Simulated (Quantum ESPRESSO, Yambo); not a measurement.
An input for Quantum ESPRESSO 7.5 (SnS2 (Berndtite-2T)):

```
&control
  calculation = 'nscf'
  prefix = 'x'
  outdir = 'o'
  pseudo_dir = 'pseudo'
/
&system
  ibrav = 0
  nat = 3
  ntyp = 2
  ecutwfc = 84.0
  nbnd = 34
  force_symmorphic = .true.
/
&electrons
  conv_thr = 1e-9
  electron_maxstep = 80
  diago_full_acc = .true.
  diago_thr_init = 5e-6
/
ATOMIC_SPECIES
  Sn 118.71 Sn.upf
  S 32.06 S.upf
CELL_PARAMETERS angstrom
  3.6390000000 -0.0000000000 0.0000000000
  -1.8195000000 3.1514664444 0.0000000000
  0.0000000000 0.0000000000 5.8680000000
ATOMIC_POSITIONS crystal
  Sn 0.0000000000 0.0000000000 0.0000000000
  S 0.3333333333 0.6666666667 0.2500000000
  S 0.6666666667 0.3333333333 0.7500000000
K_POINTS automatic
  12 12 6 0 0 0
```

The database entry behind the starting cell differs from later determinations by our own check (c about 0.5 % short), so it need not match the best structure at ambient conditions.

```sh
OMP_NUM_THREADS=1 mpirun -n 4 pw.x -nk 4 -in pw.in > pw.out
```

**Question.** How long will it take on 4 MPI ranks of Arm Neoverse V1, shared host, and how much memory?

It took 34 s; on shared hardware allow 17 s to 68 s. Peak host memory was 0.3 GiB.

[Paths, hosts, dates, memory and timing lines, banners, echoed tables and standing remarks are left out of the program output.]

[Logs are printed without paths, hosts, clocks, repeated set-up lines and the standing remarks that a program may print on its own settings, such as how far it seeks lower states.]

[Runs of the session that timed out or met a known fault of the program may be left out.]

[Hosts, paths, dates, database ids (printed as entryN), source tags and the programs' standing remarks are cut or masked in the printed files.]
